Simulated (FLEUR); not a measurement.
# Energy mapping worked by hand: EuO

Aim: get Heisenberg couplings of EuO from the energies of collinear orders, with pencil and paper, and test them on an order left out of the fit.

Calculated with FLEUR MaX-R8.1; PBEsol with U = 6.7 eV, J = 0.7 eV on Eu f; all-electron FLAPW, Dirac cores, scalar-relativistic bands.

Experimental background.

“Growth of EuO single crystals at reduced temperatures” (2016, arxiv:1611.07465) quotes from earlier work for EuO, rock salt (undoped EuO, earlier literature): ordering temperature (Curie temperature of pristine EuO) 69 K [literature value quoted for comparison].

### 1. The starting structure

The structure is cubic, space group Fm-3m (No. 225). Conventional cell: a = 5.144 Å, b = 5.144 Å, c = 5.144 Å, α = 90.00°, β = 90.00°, γ = 90.00°. Eu has 6 O at 2.57 Å nearest. O has 6 Eu at 2.57 Å nearest. Farther neighbours and most contacts between anions are not listed.

As a file:

```cif
data_structure
_symmetry_space_group_name_H-M 'Fm-3m'
_symmetry_Int_Tables_number 225
_cell_length_a 5.1439
_cell_length_b 5.1439
_cell_length_c 5.1439
_cell_angle_alpha 90.000
_cell_angle_beta 90.000
_cell_angle_gamma 90.000
_cell_volume 136.11
loop_
_atom_site_label
_atom_site_type_symbol
_atom_site_symmetry_multiplicity
_atom_site_Wyckoff_symbol
_atom_site_fract_x
_atom_site_fract_y
_atom_site_fract_z
_atom_site_occupancy
Eu1 Eu 4 a 0.00000 0.00000 0.00000 1
O1 O 4 b 0.50000 0.00000 0.00000 1
```

### 2. The parallel order

All energies count from this run. The U counters the self-interaction that shrinks the moments of a localised shell.

The file n_mmp_mat seeds the f occupations with whole cubic orbitals by Hund's first rule, so that the U acts from the first pass. inpgen writes inp.xml from crystal.txt; cutoffs, mixing, functional, smearing and local orbitals are then set in the file. The k list default-1 (kpts.xml, not shown) is a Γ-centred 8×8×8 mesh; where the ranks do not divide the number of points, some are split in two of half the weight.

inp.xml reads:

```
<?xml version="1.0" encoding="UTF-8" standalone="no"?>
<fleurInput fleurInputVersion="0.39">
   <comment>
      EuO
   </comment>
   <calculationSetup>
      <cutoffs Kmax="3.6" Gmax="10.8" GmaxXC="10.8" numbands="0"/>
      <scfLoop itmax="130" minDistance="0.0001" maxIterBroyd="15" imix="Anderson" alpha="0.05" precondParam="0.0" spinf="2.0" sdNocoIR="T"/>
      <coreElectrons ctail="T" frcor="F" kcrel="0" coretail_lmax="0"/>
      <xcFunctional name="PBEs" relativisticCorrections="F"/>
      <magnetism jspins="2"/>
      <soc l_soc="F" theta="0.0" phi="0.0" spav="F"/>
      <expertModes spex="0" secvar="F"/>
      <geometryOptimization l_f="F" forcealpha="1.0" forcemix="BFGS" epsdisp="0.00001" epsforce="0.00001"/>
      <ldaU l_linMix="F" mixParam="0.05" spinf="1.0"/>
   </calculationSetup>
   <cell>
      <bzIntegration valenceElectrons="23.0" mode="hist" fermiSmearingEnergy="0.00110248">
         <kPointListSelection listName="default-1"/>
         <xi:include xmlns:xi="http://www.w3.org/2001/XInclude" href="kpts.xml"> </xi:include>
      </bzIntegration>
      <xi:include xmlns:xi="http://www.w3.org/2001/XInclude" href="sym.xml"> </xi:include>
      <bulkLattice scale="1.0">
         <bravaisMatrix>
            <row-1>    0.0000000000000000     4.8602811061649698     4.8602811061649698</row-1>
            <row-2>    4.8602811061649698     0.0000000000000000     4.8602811061649698</row-2>
            <row-3>    4.8602811061649698     4.8602811061649698     0.0000000000000000</row-3>
         </bravaisMatrix>
      </bulkLattice>
   </cell>
   <atomSpecies>
      <species name="Europium (7.000" element="Eu" atomicNumber="63">
         <mtSphere radius="2.8" gridPoints="925" logIncrement="0.014"/>
         <atomicCutoffs lmax="10" lnonsphr="8"/>
         <electronConfig flipSpins="F">
            <coreConfig>(1s1/2) (2s1/2) (2p1/2) (2p3/2) (3s1/2) (3p1/2) (3p3/2) (4s1/2) (3d3/2) (3d5/2) (4p1/2) (4p3/2) (4d3/2) (4d5/2)</coreConfig>
            <valenceConfig>(5s1/2) (5p1/2) (5p3/2) (6s1/2) (4f5/2) (4f7/2)</valenceConfig>
            <stateOccupation state="(4f5/2)" spinUp="3.0" spinDown="0.0"/>
            <stateOccupation state="(4f7/2)" spinUp="4.0" spinDown="0.0"/>
         </electronConfig>
         <energyParameters s="6" p="6" d="5" f="4"/>
         <ldaU l="3" U="6.7" J="0.7" l_amf="F"/>
         <lo type="SCLO" l="0" n="5" eDeriv="0"/>
         <lo type="SCLO" l="1" n="5" eDeriv="0"/>
      </species>
      <species name="Oxygen (O)" element="O" atomicNumber="8">
         <mtSphere radius="1.71" gridPoints="565" logIncrement="0.019"/>
         <atomicCutoffs lmax="6" lnonsphr="4"/>
         <electronConfig flipSpins="F">
            <coreConfig>(1s1/2)</coreConfig>
            <valenceConfig>(2s1/2) (2p1/2) (2p3/2)</valenceConfig>
            <stateOccupation state="(2p1/2)" spinUp="0.666667" spinDown="0.666667"/>
            <stateOccupation state="(2p3/2)" spinUp="1.333333" spinDown="1.333333"/>
         </electronConfig>
         <energyParameters s="2" p="2" d="3" f="4"/>
      </species>
   </atomSpecies>
   <atomGroups>
      <atomGroup species="Europium (7.000">
         <relPos label="                   1">.0000000000 .0000000000 .0000000000</relPos>
         <force calculate="T" relaxXYZ="TTT"/>
      </atomGroup>
      <atomGroup species="Oxygen (O)">
         <relPos label="                   2">1.000/2.000 1.000/2.000 1.000/2.000</relPos>
         <force calculate="T" relaxXYZ="TTT"/>
      </atomGroup>
   </atomGroups>
   <output dos="F" band="F" slice="F">
      <bandDOS minEnergy="-.5*Htr" maxEnergy="0.5*Htr" sigma="0.015" storeEVData="T"/>
      <plotting iplot="0" polar="F">
         <plot TwoD="T" vec1="  1.0  0.0  0.0" vec2="  0.0  1.0  0.0" vec3="  0.0  0.0  1.0" zero="  0.0  0.0  0.0" file="plot"/>
      </plotting>
      <moessbauerParams electricFieldGradient="F" isomerShift="F" coreHyperfine="F" valenceHyperfine="F"/>
   </output>
</fleurInput>
```

crystal.txt reads:

```
EuO
&input film=F cartesian=F /
0.00000000000  2.57195000000  2.57195000000
2.57195000000  0.00000000000  2.57195000000
2.57195000000  2.57195000000  0.00000000000
1.8897261246
1.0 1.0 1.0

2
63 0.00000000000  0.00000000000  0.00000000000 : 7.000
8 0.50000000000  0.50000000000  0.50000000000

&kpt div1=8 div2=8 div3=8 gamma=T /
```

The run is started by

```
OMP_NUM_THREADS=1 inpgen -f crystal.txt > inpgen.log  # inp.xml is then edited as shown
OMP_NUM_THREADS=1 mpirun -n 4 fleur_MPI > fleur.log
```

Log:

```text
Welcome to FLEUR        (www.flapw.de)
      MaX-Release 8.1          (www.max-centre.eu)

 ========== k-point set info ==========
 Selected k-point list: default-1
 k-point list type: mesh
 0 x 0 x 0
 Number of k points: 32

 [... set-up left out ...]
 Iteration:     1   Distance:      19.35104505 me/bohr^3
 Iteration:     2   Distance:      15.80245006 me/bohr^3
 Iteration:     3   Distance:       6.18078201 me/bohr^3
 Iteration:     4   Distance:       5.70734570 me/bohr^3
 Iteration:     5   Distance:       3.38314843 me/bohr^3
[...]
[... left out ...]
            <freeEnergy value="-10923.8484865264"/>
            <extrapolationTo0K value="-10923.8484849172"/>
         </totalEnergy>
         [... left out ...]
         <ldaUDensityMatrixConvergence>
            <distance spin="1" distance="0.000000"/>
            <distance spin="2" distance="0.000000"/>
         </ldaUDensityMatrixConvergence>
         <densityConvergence units="me/bohr^3">
            <chargeDensity spin="1" distance="0.0000640749"/>
            <chargeDensity spin="2" distance="0.0000318791"/>
            <overallChargeDensity distance="0.0000834801"/>
            <spinDensity distance="0.0000572259"/>
         </densityConvergence>
      </iteration>
```

The job ended after 12 s (4 MPI ranks of Arm Neoverse V1, shared host; peak memory 0.22 GiB; 46 s of CPU time).

Spin moment in the muffin-tin sphere by atom:

```tsv
atom	spin moment in the muffin-tin sphere (μB)
Eu1	6.95
O2	-0.10
```

Read from the output:

| Quantity | Value |
| --- | --- |
| free energy | -297253.0605 eV |
| program's band gap on this mesh (in a metal only a level spacing) | 0.1751 eV |
| magnetization | 7 μB |
| final state | ferromagnetic, with opposed induced moments |

After 18 cycles the largest moment stands at 6.95 μB.

### 3. The orders used for the fit

The other orders were run with the same settings, on meshes that hold the same points. Free energies are divided by the number of Eu atoms; q is in fractions of the reciprocal vectors of the first run's cell.

```tsv
order	atoms	mesh	free energy (eV)	eV per Eu	largest moment (μB)
F +	2	8×8×8	-297253.0605	-297253.0605	6.95
AF q=(0,1/2,1/2) +-	4	8×4×8	-594506.0716	-297253.0358	6.92
```

### 4. Counting neighbours

With E = −Σ J e_i·e_j over ordered pairs of unit vectors, turning a neighbour from parallel to opposed costs 2J a Eu atom. So an order lies 2 Σ n J over the parallel one, n being the opposed neighbours in each shell.

```tsv
shell	distance (Å)	neighbours	opposed in AF q=(0,1/2,1/2) +-	opposed in AF q=(0,0,1/2) +-
J1	3.64	12	8	6
J2	5.14	6	0	6
```

Only J1 is kept.

### 5. Solving

```
2 × 8 × J1 = +24.6 meV    (AF q=(0,1/2,1/2) +-)
J1 = +1.54 meV
```

### 6. The test

The couplings now give the orders that were left out:

```
2 × 6 × (+1.54) = +18.5 meV    (AF q=(0,0,1/2) +-)
```

The runs themselves:

```tsv
order	atoms	mesh	free energy (eV)	eV per Eu	largest moment (μB)	over the parallel order (meV)	foretold (meV)
AF q=(0,0,1/2) +-	4	8×8×4	-594506.0782	-297253.0391	6.93	+21.3	+18.5
```

### 7. One more shell

One try is to add the next shell, though changing moments can also cause the miss. Both differences then fix both couplings, and no order is left for a test.

```
2 × 8 × J1 = +24.6 meV    (AF q=(0,1/2,1/2) +-)
2 × 6 × J1 + 2 × 6 × J2 = +21.3 meV    (AF q=(0,0,1/2) +-)
J1 = +1.54 meV
J2 = +0.24 meV
```

### 8. Mean-field temperature

```
gain of F + over disorder = (12 − 2 × 0) × (+1.54) + (6 − 2 × 0) × (+0.24) = 19.9 meV
T = 2 × 19.9 / (3 × 0.08617) = 154 K
```

### 9. What came out

```
effective coupling of the reversed pairs, counted on J1 (Eu–Eu at 3.64 Å) : 1.54 meV
largest miss on the orders left out                                       : 2.8 meV
J1 with two shells                                                        : 1.54 meV
J2 with two shells                                                        : 0.24 meV
mean-field ordering temperature                                           : 154 K
```

**Reading.** The model misses the order left out by 2.8 meV, 11 % of the largest distance from the parallel order, so it holds only roughly. With the next shell added the couplings are J1 = +1.54 and J2 = +0.24 meV, untested. The largest moments of the orders differ by 0.45 % of the greatest. One difference fixes one number: it sums all reversed shells and need not be the coupling of the nearest one, even in sign. Mean field overstates the temperature of the model, and classical spins understate it for small quantum spins, by up to the factor (S+1)/S. The f shell is half filled, so the spin-only picture is fair.

Computed beside measured:

| quantity | measured | PBEsol with U = 6.7 eV, J = 0.7 eV on Eu f |
| --- | --- | --- |
| ordering temperature (mean field) (K) | 69 | 154 (+123.4 %) |

Measured values from arxiv:1611.07465 (2016).

Verdict: The ordering temperature is off by +123.4 %: a clear miss. No cell relaxation is part of this session.

[Logs and program files are shortened in this print: banners, set-up blocks, solver, clock and traceback lines can be left out without a mark of their own.]

[Logs are printed without paths, hosts, clocks, repeated set-up lines and the standing remarks that a program may print on its own settings, such as how far it seeks lower states.]

[Hosts, paths, dates, database ids (printed as entryN), source tags and the programs' standing remarks are cut or masked in the printed files.]

[Where a cell is said to come from a database of computed structures, the database is the Materials Project.]
